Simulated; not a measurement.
# Ti_Mg in MgO (Fm-3m), charge −1, part 2 of 2

One charge state (−1) of a substitutional impurity in MgO (Fm-3m), run in a cell of 54 host atoms with 1 Mg taken out and 1 Ti put in.

Plane-wave PAW DFT, r2SCAN; relaxation and single points of a defect supercell at fixed charge in a uniform background.

So far: The starting structure; Geometry, r2SCAN.

## (3) Levels and charges at this geometry

Level of this step: plane-wave PAW DFT, r2SCAN; single point of a charged defect supercell on the structure relaxed with r2SCAN; PAW set soft_1.

Defect states can disperse in a cell of this size, so the energy is taken again at a 2×2×2 shifted mesh, on the relaxed structure. This run also reports how far each state near the gap is spread, and the spin density at the nuclei.

The sampling is now a 2×2×2 shifted mesh.

Contents of qm1_M3.point/input.yaml:

```yaml
crystal:
  checkpoint: "../qm1_M3.relax.run"
  host: checkpoint
total_charge: -1
basis:
  ecutwfc: 500
  xc_grid: 2
hamiltonian:
  xc: r2scan
  pseudopotentials: { kind: paw, paw: { folder: soft_1 } }
kpoints:
  mp_grid: { grid: [2, 2, 2], shift: [0.5, 0.5, 0.5] }
magnetization:
  spin_polarized: true
  initial_magnetization: 3
  spin_locking: { lock_magnetization: hard }
scf:
  occupations: { method: fermi_dirac, width: 0.01 }
  max_iter: 80
output:
  forces: true
  eigenvalues: true
  charged_corrections:
    epsilon: 3.24
    static_epsilon: 10.37
    defect_position: [0.666667, 0.666667, 0.333333]
  eigenstates: { localisation: true }
  populations: true
  efg: {}
checkpoint:
  read: "../qm1_M3.relax.run"
  write: "../qm1_M3.point.run"
  compress: false
  write_wavefunctions: false
  write_every: 100000
```

Run with:

```
$ dft run input.yaml --threads 4 --pin off --max-ram 15073MiB --backend cpu --events-out ev --progress --plain --runs-dir out
```

Numbers of over 12 decimals in the logs are rounded to 6 here.

Output:

```text
[...]
crystal.checkpoint: the structure is that of <dir>, a `relax` run, at its step 8: its result, under r2scan at a charge of -1 e; 54 atoms read, 1 with a starting moment; crystal.structure_sha256 for this input is
[...]
Crystal: 54 atoms, lattice volume = 502.776 Å³
Basis set: ecut = 500 eV, 12675 PW (Γ), exchange–correlation on 144×144×144 points (8 copies of the dense FFT grid, shifted against one another)
Bands: 273, of which v1, the nominal top of the filled ones, is band 218 counted from 1 (217 counted from 0)
Symmetry: 1 space group operations
[...]
k-points: 4 of 8 (time reversal used)
[...]
Stability of the state it starts from, as read at its close in the collinear treatment: not read, because the mixer in use, unlike msr1, does not test its closes by its own steps (another_mixer); its run was given moments
Starting moments: Σ|m| = 3 μB on 1 of 54 sites; this step starts from the density that it was given
[...]
SCF iter   9: F=-68017.147862 eV  HF=-68017.147862 eV  |F-HF|=7.71e-10  |Δ(HF+E_count)|=   2.25e-7  Δρ=3.10e-6 (↑3.10e-6 ↓3.10e-6)  dr2=9.71e-8  dr2_τ=2.13e-9  dr2_m=9.93e-10  M=3.000 μB ∫|m|=3.089 μB  ethr=2.30e-11  ⟨swp⟩=6.1  Hψ=9070  notcnv=0
SCF 1 converged in 9 iterations: F = -68017.147862 eV  dr2 = 9.71e-8
[...]
this state was not tested for a lower state beside it, because the mixer in use, unlike msr1, does not test its closes by its own steps (another_mixer; see scf.mixing.algorithm and scf.lower_state_search)
SCF converged after 9 iterations
Magnetization: 3.0000 μB (219.0000 up, 216.0000 down)
Absolute magnetization: 3.0920 μB (∫|ρ↑−ρ↓|, with the PAW one-centre terms)
[...]
Per-site moments (μB) at R_I (Å): [(0.000204455, 0.820602), (0.00143756, 0.867147), (0.00019273, 0.866159), [... 51 left out ...]
Free energy (F): -68017.147862 eV
[...]
Internal energy: -68017.147648 eV  (E = F + TS)
E sigma→0 (E₀):  -68017.147755 eV
Entropy (-TS):   -0.000214 eV (-0.004 meV/atom)
Fermi energy:    13.900876 (↑ 13.900878, ↓ 10.927266) eV
[...]
--- Forces (eV/Å), atoms counted from 1 ---
  atom   1  Mg     0.00031872     0.01612687    -0.01601683
  atom   2  O     -0.00290114     0.00060380     0.01097324
  [... 25 atoms left out ...]
  atom  28  O      0.00032090    -0.06769362    -0.09461422
  [... 3 atoms left out ...]
  atom  32  O     -0.07315009    -0.12116392    -0.06924526
  atom  33  Mg    -0.00296643     0.00226184     0.01156116
  atom  34  O      0.10133462     0.07130949     0.00060712
  atom  35  Mg    -0.02587550     0.00135875     0.02326027
  [... 8 atoms left out ...]
  atom  44  O     -0.09616533    -0.07159664     0.00361286
  [... 1 atom left out ...]
  atom  46  O      0.07199439     0.12232744     0.07175557
  [... 2 atoms left out ...]
  atom  49  Mg     0.00790898     0.00421925    -0.00324208
  atom  50  O     -0.00349943     0.07029776     0.09321394
  atom  51  Ti     0.00624684     0.00513577     0.00027674
  [... 3 atoms left out ...]
  max |Σ_I F_I| component: 4.50e-2 eV/Å
--- PAW observables at the nuclei: V_zz in 10²¹ V/m², potentials from the cell's mean, atoms counted from 1 ---
  [... 54 lines on atoms farther from the defect left out ...]
  atom  28  O  V_zz =    -0.316917   η = 0.1023   by run symmetry: allowed
            electrostatic potential = -624.699065 V   contact ρ = 2153.239721 e/Å³   contact ρ_s (e/Å³): all electrons +0.072893, valence +0.120609
  [... 6 lines on atoms farther from the defect left out ...]
  atom  32  O  V_zz =    -0.327050   η = 0.1486   by run symmetry: allowed
[...]
atom  33  Mg V_zz =    -0.174913   η = 0.6187   by run symmetry: allowed
[...]
atom  34  O  V_zz =    -0.316466   η = 0.0975   by run symmetry: allowed
[...]
atom  35  Mg V_zz =    -0.260677   η = 0.1160   by run symmetry: allowed
[...]
atom  44  O  V_zz =    -0.317528   η = 0.1053   by run symmetry: allowed
[...]
atom  46  O  V_zz =    -0.324820   η = 0.1595   by run symmetry: allowed
[...]
atom  49  Mg V_zz =    -0.171132   η = 0.6649   by run symmetry: allowed
[...]
atom  50  O  V_zz =    -0.315612   η = 0.1026   by run symmetry: allowed
[...]
atom  51  Ti V_zz =    +0.184888   η = 0.3029   by run symmetry: allowed
[...]
--- Charged-cell corrections in eV (Makov–Payne, q = -1.000 e, ε = 3.240 of the electrons, 10.370 with the ions) ---
[...]
E_corr1          = +0.807157  (monopole, q²α_M/2εL)
  F Makov-Payne    = n/a  (the rows are of the electrons' constant alone; dft place-levels tells what screens the charge)
[...]
--- Band table (eV; the first three rows and the last of 8) ---
[...]
[... further k-points left out ...]
--- Löwdin populations: 54 sites ---
  site symbol       q [e]    m [muB]
     0     Mg      8.4377     0.0005
     1      O      7.4295     0.0006
  [... 25 atoms left out ...]
    27      O      7.3508     0.0170
  [... 3 atoms left out ...]
    31      O      7.3501     0.0170
    32     Mg      8.4331     0.0005
    33      O      7.3508     0.0170
    34     Mg      8.4326     0.0006
  [... 8 atoms left out ...]
    43      O      7.3507     0.0171
  [... 1 atom left out ...]
    45      O      7.3503     0.0170
  [... 2 atoms left out ...]
    48     Mg      8.4331     0.0005
    49      O      7.3508     0.0170
    50     Ti     11.7371     2.6981
  [... 3 atoms left out ...]
  spilling = 0.008798 (of n_electrons = 435.000000)
```

Elapsed: 2.9 min, on 4 threads of Intel Xeon Platinum 8259CL at 2.50GHz (Skylake/Cascade Lake), shared host; peak memory 4 GiB.

In the SCF lines HF is the Harris–Foulkes energy and dr2 the Hartree energy of the density residual, in eV; the loop may stop once dr2 is under the threshold and the program's other checks hold. Hψ counts applications of the Hamiltonian.

Under r2SCAN at a 2×2×2 shifted mesh the largest force component on this structure is 0.12 eV/Å, so it isn't at rest in these settings.

From eigenstates.tsv, first k-point; energies on the run's zero. The participation number counts the atoms that a state is spread over, of 54; bands count from 0.

| spin | band | energy (eV) | occupation | participation | largest share on | share |
| --- | --- | --- | --- | --- | --- | --- |
| down | 210 | 7.367 | 1.00 | 20.8 | O32 | 0.07 |
| down | 211 | 7.433 | 1.00 | 27.3 | O32 | 0.06 |
| down | 212 | 7.496 | 1.00 | 29.9 | O12 | 0.05 |
| down | 213 | 7.498 | 1.00 | 30.1 | O32 | 0.04 |
| down | 214 | 7.814 | 1.00 | 28.5 | O28 | 0.05 |
| down | 215 | 7.817 | 1.00 | 28.6 | O32 | 0.05 |
| down | 216 | 14.032 | 0.00 | 53.5 | O6 | 0.02 |
| down | 217 | 15.947 | 0.00 | 53.1 | Ti51 | 0.02 |
| down | 218 | 16.333 | 0.00 | 5.4 | Ti51 | 0.41 |
| down | 219 | 16.409 | 0.00 | 3.9 | Ti51 | 0.50 |
| down | 220 | 16.414 | 0.00 | 3.9 | Ti51 | 0.50 |
| up | 213 | 7.479 | 1.00 | 29.9 | O2 | 0.04 |
| up | 214 | 7.798 | 1.00 | 28.8 | O28 | 0.05 |
| up | 215 | 7.801 | 1.00 | 28.9 | O32 | 0.05 |
| up | 216 | 13.738 | 1.00 | 2.1 | Ti51 | 0.68 |
| up | 217 | 13.765 | 1.00 | 1.9 | Ti51 | 0.72 |
| up | 218 | 13.783 | 1.00 | 2.1 | Ti51 | 0.69 |
| up | 219 | 13.951 | 0.01 | 44.0 | Ti51 | 0.08 |
| up | 220 | 15.853 | 0.00 | 52.7 | Ti51 | 0.03 |
| up | 221 | 16.456 | 0.00 | 48.7 | O6 | 0.05 |
| up | 222 | 16.619 | 0.00 | 48.4 | Ti51 | 0.04 |
| up | 223 | 16.641 | 0.00 | 48.6 | O46 | 0.04 |

Under r2SCAN at the first k-point of a 2×2×2 shifted mesh, the highest filled state is spin up, spread over 2 of 54 atoms, and the lowest empty one, 0.17 eV above it, is spin up, spread over 44 of 54 atoms.

Valence electrons by atom (Löwdin), nearest atoms first, with the excess over far atoms of the same element, which can also hold differences between inequivalent host sites (the log counts sites from 0):

| atom | distance from the centre (Å) | electrons | excess |
| --- | --- | --- | --- |
| Ti51 | 0.01 | 11.737 | - |
| O28 | 2.22 | 7.351 | -0.078 |
| O32 | 2.22 | 7.350 | -0.079 |
| O34 | 2.22 | 7.351 | -0.078 |
| O46 | 2.23 | 7.350 | -0.079 |
| O44 | 2.23 | 7.351 | -0.078 |
| O50 | 2.23 | 7.351 | -0.078 |
| Mg33 | 2.94 | 8.433 | -0.005 |

The largest moments in the atoms' spheres: Ti51 1.72, O44 0.02, O50 0.02, O32 0.02, O28 0.02, O46 0.02 μB.

Contact couplings A = (2/3) μ0 ge μB gN μN ρs / (2S h), for each element's most abundant magnetic isotope:

| atom | isotope | distance from the centre (Å) | contact spin density (e/Å³) | A (MHz) |
| --- | --- | --- | --- | --- |
| Ti51 | 47Ti | 0.01 | -1.90 | 23.7 |
| O32 | 17O | 2.22 | 0.0768 | -2.3 |
| O46 | 17O | 2.23 | 0.0766 | -2.3 |
| O44 | 17O | 2.23 | 0.0734 | -2.2 |
| O50 | 17O | 2.23 | 0.0731 | -2.2 |
| O28 | 17O | 2.22 | 0.0729 | -2.2 |
| O34 | 17O | 2.22 | 0.0729 | -2.2 |
| O2 | 17O | 4.70 | 0.0711 | -2.1 |
| O4 | 17O | 4.70 | 0.0710 | -2.1 |
| O42 | 17O | 4.70 | 0.0704 | -2.1 |

From the caveats of place-levels on the r2SCAN run of this state at a 2×2×2 shifted mesh, each cut to its opening words:

- charge −1 (3 μB): a band-filling correction moves a carrier to the host's band edge, which changes its energy by -0.366 eV
- charge −1 (3 μB): its alignment with the host at atomic sites is doubtful: the cell is too small to show whether the defect's potential has decayed: take a larger one
- charge −1 (3 μB): flagged: stability check not made

## (4) What came out

* charge: −1
* total moment: 3.00 μB, locked in the input
* energy gained in the first finished relaxation of this state as set up: 1.21 eV, from the randomly displaced start
* largest displacement from the ideal sites: 0.12 Å
* neighbours of Ti51: O 2.22, O 2.22, O 2.23, O 2.23, O 2.23, O 2.23 Å
* move of Ti51 off its site: 0.00 Å
* highest filled state at the first k-point: spin up, spread over 2 of 54 atoms
* lowest empty state at the first k-point: 0.17 eV above it, spin up, spread over 44 of 54 atoms
* largest moment in an atom's sphere: 1.72 μB on Ti51

At charge −1 the cell relaxes by 1.21 eV from its start (a figure that depends in part on that start) in its first finished relaxation; after the last one (r2SCAN) atoms stand up to 0.12 Å from the ideal sites; at the first k-point the highest filled state is spread over 2 of 54 atoms and the lowest empty one lies 0.17 eV above it. place-levels (r2SCAN) holds charge −1 at 3 μB, and puts (0/−1) at 5.68 eV (with band filling) above the valence top, with a gap of 5.68 eV. The energy fell by 1.209 eV from the randomly displaced start; against the sites as typed, O44 ends farthest off, by 0.12 Å, once the mean shift is taken out. Against a neutral run at the same places, place-levels reads the difference in charge as narrow (0.83 Å where it is widest against the cell, wide from 1.26 Å); the carrier so read can be that of either run. Under r2SCAN at a 2×2×2 shifted mesh, the place-levels run that reads this state adds a band-filling term of -0.37 eV, which it does where it finds carriers beyond a band edge of the host. What this leaves open: the images are only 8.9 Å apart; r2SCAN makes the gap too small and tends to spread out bound carriers; force components of up to 0.12 eV/Å remain in a run at the final settings.

[Logs are printed without paths, hosts, clocks, repeated set-up lines and the standing remarks that a program may print on its own settings, such as how far it seeks lower states.]

[Hosts, paths, dates, database ids (printed as entryN), source tags and the programs' standing remarks are cut or masked in the printed files.]

[A defect's name tells the site on which it was built; relaxed atoms can leave that site.]

[For some hosts the program warned that the k-mesh of the response run may be too coarse for force constants and the static dielectric constant; such warnings are not shown here.]
